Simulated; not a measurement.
# Angle-resolved view of monolayer SiS2, part 4 of 4

Aim: the bands that angle-resolved photoemission would see on monolayer SiS2, and the vacuum level.

DFT, PBEsol, plane-wave PAW, default files, scalar-relativistic.

So far, gap on the k-mesh (eV): step 2 (relaxation) 3.34; step 3 (layer-resolved bands, DOS and potential) 3.33.

## (4) Before relaxation (continued)

A(k,E), total over k along the path and E. Zero: valence-band maximum.

Ten even steps from '_' (0.1 eV⁻¹) to '@' (9.1 eV⁻¹), each cell a mean:
```
********++**++++==++++**++++****++######++**++==------------====++****++**
======++++****####****++++==----------========++====------==**********====
**########******++****++**++++++++++++++**++====++**##++##++==------==****
------::::::::::::::----==++++++========++++--::__________..--==++++==----
====++******==========--::::::::::::::::::::--**####%%##**++==--==**++====
......::..::::--------==========----------========--..::--------::........
________________________________..::::::..________________________________
__________________________________________________________________________
__________________________________________________________________________
__________________________________________________________________________
__________________________________________________________________________
______________......____________........::--::::--------------::--::....__
%%####%%%%%%%%%%%%%%%%@@@@@@%%@@%%%%%%##********++====++++==++++******%%%%
====++========----------------::..........::--==++++++++++++==--==========
%%######**####**++++++++++**##**##%%**####++**==--------==**####@@%%@@%%%%
____..::::--==++++++****++++==++==++**********########****::..____________
--::--::....______________........::::....________________..--::--==------
====++==------::::--::----::::------====++++++++**++++++++++----------====
--::------==++++++++++========----::------------------------====----====--
------::::::::....::::::::::::::::..::::::::............::::..::----------
::::----------::::::..........____________________________..::::------::::
__________________......::....::::----------::::--------::::______________
```
Columns: k along the path (Å⁻¹) from 0 to 1.86; rows upwards: E (eV) from -6.01 to 6.9.

Peaks of A(k,E) at the labelled points: for each region the eleven nearest the zero at most, each over 6 % of that point's highest, and the highest may be left out; weight and spread sum the levels within three half widths or 0.3 eV, so near peaks share levels. Peaks of the spectral function, the first 40 of 132 rows:

| point | weight on | E (eV) | A (1/eV) | weight near the peak | rms spread of levels (eV) |
| --- | --- | --- | --- | --- | --- |
| X | total | -3.79 | 12.9 | 2 | 0 |
| X | total | -3.43 | 12.79 | 2 | 0 |
| X | total | -2.71 | 12.92 | 2 | 0 |
| X | total | -1.73 | 13.3 | 4 | 0.152 |
| X | total | -1.43 | 15.5 | 4 | 0.054 |
| X | total | -1.33 | 15.37 | 4 | 0.054 |
| X | total | -0.69 | 16.42 | 4 | 0.042 |
| X | total | -0.63 | 16.48 | 4 | 0.042 |
| X | total | -0.21 | 12.83 | 2 | 0 |
| X | total | 4.01 | 12.83 | 2 | 0 |
| X | total | 4.39 | 12.91 | 2 | 0 |
| X | top | -3.79 | 3.336 | 0.519 | 0 |
| X | top | -3.43 | 2.942 | 0.458 | 0 |
| X | top | -2.71 | 3.454 | 0.535 | 0 |
| X | top | -1.73 | 3.899 | 1.185 | 0.152 |
| X | top | -1.43 | 4.583 | 1.156 | 0.054 |
| X | top | -1.33 | 4.335 | 1.156 | 0.054 |
| X | top | -0.69 | 4.339 | 1.067 | 0.042 |
| X | top | -0.63 | 4.456 | 1.067 | 0.042 |
| X | top | -0.21 | 3.752 | 0.586 | 0 |
| X | top | 4.01 | 3.363 | 0.525 | 0 |
| X | top | 4.39 | 3.205 | 0.496 | 0 |
| X | middle | -3.79 | 2.121 | 0.328 | 0 |
| X | middle | -3.43 | 2.325 | 0.364 | 0 |
| X | middle | -2.71 | 2.356 | 0.365 | 0 |
| X | middle | -1.73 | 2.358 | 0.63 | 0.15 |
| X | middle | -1.43 | 2.051 | 0.49 | 0.054 |
| X | middle | -1.33 | 1.771 | 0.49 | 0.054 |
| X | middle | -0.69 | 1.899 | 0.449 | 0.042 |
| X | middle | -0.63 | 1.795 | 0.449 | 0.042 |
| X | middle | -0.21 | 1.205 | 0.186 | 0 |
| X | middle | 4.01 | 3.807 | 0.598 | 0 |
| X | middle | 4.39 | 2.599 | 0.399 | 0 |
| Γ | total | -3.85 | 7.184 | 2 | 0.107 |
| Γ | total | -3.63 | 7.346 | 3 | 0.154 |
| Γ | total | -3.47 | 7.119 | 2 | 0.082 |
| Γ | total | -2.33 | 6.968 | 1 | 0 |
| Γ | total | -2.01 | 16.88 | 3 | 0.02 |
| Γ | total | -1.61 | 8.252 | 3 | 0.075 |
| Γ | total | -1.49 | 10.25 | 3 | 0.075 |

From the valence-band maximum. Table of planar mean, electrostatic potential by z:

| z (Å) | planar mean, electrostatic potential (eV) |
| --- | --- |
| 0.0 | 6.58 |
| 0.5 | 6.58 |
| 1.0 | 6.58 |
| 1.5 | 6.58 |
| 2.0 | 6.58 |
| 2.5 | 6.58 |
| 3.0 | 6.58 |
| 3.5 | 6.58 |
| 4.0 | 6.58 |
| 4.5 | 6.58 |
| 5.0 | 6.57 |
| 5.5 | 6.52 |
| 6.0 | 6.29 |
| 6.5 | 5.15 |
| 7.0 | 0.129 |
| 7.5 | -4.74 |
| 8.0 | -6.14 |
| 8.5 | -1.91 |
| 9.0 | 0.632 |
| 9.5 | -1.76 |
| 10.0 | -6.06 |
| 10.5 | -4.85 |
| 11.0 | -0.142 |
| 11.5 | 5.04 |
| 12.0 | 6.27 |
| 12.5 | 6.52 |
| 13.0 | 6.57 |
| 13.5 | 6.58 |
| 14.0 | 6.58 |
| 14.5 | 6.58 |
| 15.0 | 6.58 |
| 15.5 | 6.58 |
| 16.0 | 6.58 |
| 16.5 | 6.58 |
| 17.0 | 6.58 |
| 17.5 | 6.58 |

Levels are drawn here with a half width of 0.05 eV, so heights of A(k,E) don't compare between steps with other widths.

Side by side:

| quantity | this run | base run | difference |
| --- | --- | --- | --- |
| ionisation potential, upper face (eV) | 6.5794 | 6.5672 | 0.0122 |
| upper vacuum level less the lowest empty level (Kohn–Sham affinity) (eV) | 3.2594 | 3.2742 | -0.0148 |
| gap on the path (eV) | 3.3200 | 3.293 | 0.0270 |
| gap on the k-mesh (eV) | 3.3635 | 3.3309 | 0.0326 |

The two runs differ clearly in the gap on the k-mesh: 3.36 eV against 3.33 eV.

## (5) What came out

| Property | Result |
| --- | --- |
| ionisation potential | 6.57 eV |
| electron affinity (Kohn–Sham) | 3.27 eV |

**Reading.** The valence top of monolayer SiS2 lies 6.57 eV below the vacuum and the lowest empty level 3.27 eV. At 21.2 eV the valence spectrum has its highest listed peaks within 10.1 eV at 0.4 eV (S 3p), 1.6 eV (S 3p) and 3.6 eV (S 3p). At 1486.7 eV the valence spectrum has its highest listed peaks within 13 eV at 0.4 eV (S 3p), 1.6 eV (S 3p), 4.2 eV (S 3p), 5.4 eV (S 3s) and 11.7 eV (S 3s). The shell named is the one with most of the intensity, cross sections included, not always the one with most states there. In the main run, from 1486.7 eV towards hard X-rays the S 3s share grows by 20 points, as its cross section falls more slowly with photon energy than those of the shells it gains on. With the starting positions, the ionisation potential stays within 0.02 eV. The structure comes from a computed Materials Project entry, not from a measurement. The in-plane lattice is the parent's, not this functional's own, and band edges are sensitive to such strain. Where the k-mesh misses a band edge that the path finds, ionisation potential and affinity are moved to the path's edges (steps: bands and before relaxation). The affinity uses the Kohn–Sham gap, which is too small, so the true affinity is lower and the true ionisation potential usually higher.

Measured cost of the runs behind these results (SiS2, 12 atoms, cutoff 420 eV), all on 4 threads of AMD EPYC 7R43 (Zen 3), shared host:

| run | level | k-mesh | runs | wall time |
| --- | --- | --- | --- | --- |
| relaxation of atoms | PBEsol+D3(BJ) | 4×4×1 | 1 | 22 s |
| SCF, states at listed k-points, fields at the nuclei and DOS | PBEsol | 4×6×1 | 2 | 42 to 43 s each |

[Logs are printed without paths, hosts, clocks, repeated set-up lines and the standing remarks that a program may print on its own settings, such as how far it seeks lower states.]

[Hosts, paths, dates, database ids (printed as entryN), source tags and the programs' standing remarks are cut or masked in the printed files.]

[Maps of the electrostatic potential energy from the program leave out the sawtooth potential of an applied field or a dipole correction, so their vacuum need not be flat; work functions include it.]
